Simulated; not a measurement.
# Deformation potentials of the E′ Raman mode in WC-type TaN, and its shift under pressure and film stress

## Problem

Tantalum nitride with space group P-6m2 and two atoms in the cell has the tungsten carbide structure: each nitrogen sits in a trigonal prism of six tantalum atoms. In its E′ mode, nitrogen and tantalum move against each other in the plane normal to the c axis. The mode is Raman active, so its line could serve as a stress gauge for a film grown with c along the surface normal. That requires a coefficient for film stress, which differs from the one for hydrostatic pressure.

The data are computed, apart from the imposed volume ratio and the spectral shift, which is chosen as an example. Starred quantities belong to a hydrostatic run that takes no part in the fit.

| quantity | symbol | value | unit | origin |
| --- | --- | --- | --- | --- |
| frequency at rest | ω_0 | 532.16 | cm⁻¹ | computed [1] |
| pressure of the withheld run | P^* | 7.643 | GPa | computed [1] |
| its strain along a | ε_xx^* | −0.7150 | % | computed [1] |
| its strain along c | ε_zz^* | −0.5850 | % | computed [1] |
| nominal setting of that run (volume ratio) | x^* | 0.98 | – | imposed in the run |
| shift read from a spectrum | Δω | −0.7 | cm⁻¹ | chosen condition |

[1] Computed: unnamed code, plane waves and PAW, PBEsol, linear response at the zone centre, on cells relaxed at the same level.

Two series of strained cells supply the potentials. In the biaxial series the in-plane strain is imposed and the stress along c is zero. In the uniaxial series the strain along c is imposed and the in-plane stress is zero.

Rows at ±1 % on the two paths (computed: unnamed code, plane waves and PAW, PBEsol, linear response at the zone centre, on cells relaxed at the same level):

| path | ε_xx (%) | ε_zz (%) | σ (GPa, tension +) | ω (cm⁻¹) |
| --- | --- | --- | --- | --- |
| biaxial | −1.000 | 0.383 | −8.648 | 543.49 |
| biaxial | 1.000 | −0.360 | 7.983 | 520.14 |
| uniaxial | 0.182 | −1.000 | −8.222 | 540.99 |
| uniaxial | −0.175 | 1.000 | 7.815 | 523.14 |

1. Find the two deformation potentials of the mode.
2. Predict its shift and its frequency in the hydrostatic run.
3. Find the shift for each GPa of in-plane stress in a c-plane film, and the stress and strain that belong to the example shift.
4. Compare the hydrostatic prediction with the full calculation and judge how far the linear law can be trusted.

## Two strains, two potentials

E′ is a doublet. A strain with ε_xx = ε_yy and no shear keeps the hexagonal symmetry, so the doublet does not split and has one frequency. Expanded to first order in the strain, that frequency can contain only the two combinations that the symmetry leaves unchanged:

Δω = a (ε_xx + ε_yy) + b ε_zz

The approximation is the neglect of second-order terms. Both atoms sit on sites fixed by symmetry, so no internal displacement accompanies these strains.

From rest, the frequency on the biaxial path rises by about 11 cm⁻¹ at −1 % and falls by about 12 cm⁻¹ at +1 %. The response is therefore slightly curved. Differences taken across zero strain remove the second-order part and leave the slope.

For the biaxial path, with percentages turned into plain numbers:

X₁ = 2 × (1.000 + 1.000)/100 = 0.04000

Z₁ = (−0.360 − 0.383)/100 = −0.007430

Δ₁ = 520.14 − 543.49 = −23.35 cm⁻¹

For the uniaxial path:

X₂ = 2 × (−0.175 − 0.182)/100 = −0.007140

Z₂ = (1.000 + 1.000)/100 = 0.02000

Δ₂ = 523.14 − 540.99 = −17.85 cm⁻¹

Here X is the change of ε_xx + ε_yy and Z that of ε_zz. The two equations aX₁ + bZ₁ = Δ₁ and aX₂ + bZ₂ = Δ₂ are solved by Cramer's rule:

det = X₁Z₂ − X₂Z₁ = 0.04000 × 0.02000 − (−0.007140) × (−0.007430) = 7.469×10⁻⁴

a = (Δ₁Z₂ − Δ₂Z₁)/det = [(−23.35) × 0.02000 − (−17.85) × (−0.007430)]/(7.469×10⁻⁴) = −802.8 cm⁻¹

b = (X₁Δ₂ − X₂Δ₁)/det = [0.04000 × (−17.85) − (−0.007140) × (−23.35)]/(7.469×10⁻⁴) = −1179 cm⁻¹

Stretching in either direction softens the mode. The ratio b/a is 1.47, although the atoms vibrate in the plane. The Ta–N bond suggests why. With lattice lengths ℓ_a and ℓ_c, its in-plane part is ℓ_a/√3 and its part along c is ℓ_c/2, so a small strain changes the bond length L by

δL = [(ℓ_a²/6)(ε_xx + ε_yy) + (ℓ_c²/4) ε_zz]/L

If the frequency depended on L alone, the ratio would be

b/a = 3ℓ_c²/(2ℓ_a²)

The axial ratio of this structure is roughly one, which gives about 1.5. The argument ignores changes of bond angle. It fits this mode but is no general rule: in the full calculation the other optical mode, in which the atoms move along c, has a ratio near 2.

## Under hydrostatic pressure

The strains are in per cent, hence the division by 100:

Δω* = (2a ε_xx* + b ε_zz*)/100

Δω* = [2 × (−802.8) × (−0.7150) + (−1179) × (−0.5850)]/100 = (1148 + 689.7)/100 = 18.4 cm⁻¹

The predicted frequency at 7.643 GPa is

ω = 532.16 + 18.4 = 550.6 cm⁻¹

and the mean shift for each GPa of pressure is

k_P = 18.4/7.643 = 2.41 cm⁻¹/GPa

This is an average from zero to P*. In the full calculation the shift for each GPa falls slightly as the pressure rises, so the slope at zero pressure is a little larger. This is what one expects of a crystal that stiffens as it is compressed.

## In a c-plane film

A film with a free surface has no stress along c and follows the biaxial path. Its coefficient comes directly from those two rows, with tension positive:

k_σ = (−23.35)/(7.983 + 8.648) = −1.40 cm⁻¹/GPa

Each GPa of in-plane tension lowers the line by 1.40 cm⁻¹, and each GPa of compression raises it by as much. The coefficient is smaller than the hydrostatic one because a film stretched in the plane contracts along c. That contraction gives back roughly a quarter of the softening, whereas under pressure both parts have the same sign. Using k_P for a film would understate its stress by about 40 %.

For the example shift of −0.7 cm⁻¹:

σ = (−0.7000)/(−1.40) = 0.500 GPa

ε_xx = (−0.7000) × (1.000 + 1.000)/(−23.35) = 0.0600 %

The stress is inversely proportional to k_σ. If the coefficient were wrong by ten per cent, for example, the result would change by about 0.05 GPa. An error in the stress-free line position matters far more: one per cent of ω₀ would pass for nearly 4 GPa. The zero must therefore be measured on unstressed material of the same composition, and the coefficient calibrated on a film whose stress is known independently.

## The prediction against the full run

| quantity | estimate | reference | unit | estimate less reference |
| --- | --- | --- | --- | --- |
| shift under hydrostatic stress | 18.4 | 18.5 (a) | cm⁻¹ | −0.10 (−0.5 %) |

(a) Full calculation of the withheld run, as in [1].

The reference is a linear-response calculation on the compressed cell, also with PBEsol. The estimate is low by only about 0.1 cm⁻¹. Because the strains were taken from that same run, the comparison tests how frequency follows strain. It does not test the elastic response to pressure, nor the accuracy of PBEsol.

The agreement should not be read as the usual accuracy of the linear law. The unequal biaxial shifts depart from their mean by about 3 % at 1 % strain, which is a fairer allowance for a general symmetric strain of that size. If the in-plane strains differ or shear is present, the doublet can split, and these two potentials no longer suffice.

## What the agreement says about TaN

Between rest and a volume reduction of 2 %, the computed restoring force on nitrogen changes smoothly, and its response to compression is already contained in small separate strains along and across c. The ratio b/a adds that, for this mode, the two kinds of strain count nearly in proportion to how much each lengthens the Ta–N bonds.

Measured cost of this study's runs, whether or not they are used above (PBEsol, TaN, 2 atoms, cutoff 420 eV), all on 4 threads of Intel Xeon at 2.50GHz (Skylake/Cascade Lake), shared host:

| run | k-mesh | runs | wall time |
| --- | --- | --- | --- |
| cell relaxation | 18×18×14 | 2 | 24 to 36 s each |
| cell relaxation | 18×18×16 | 27 | 21 s to 4.1 min each |
| DFPT phonons | 18×18×16 | 27 | 50 s to 3 min each |

[Starting structures of one or more of these runs were taken from the Crystallography Open Database.]
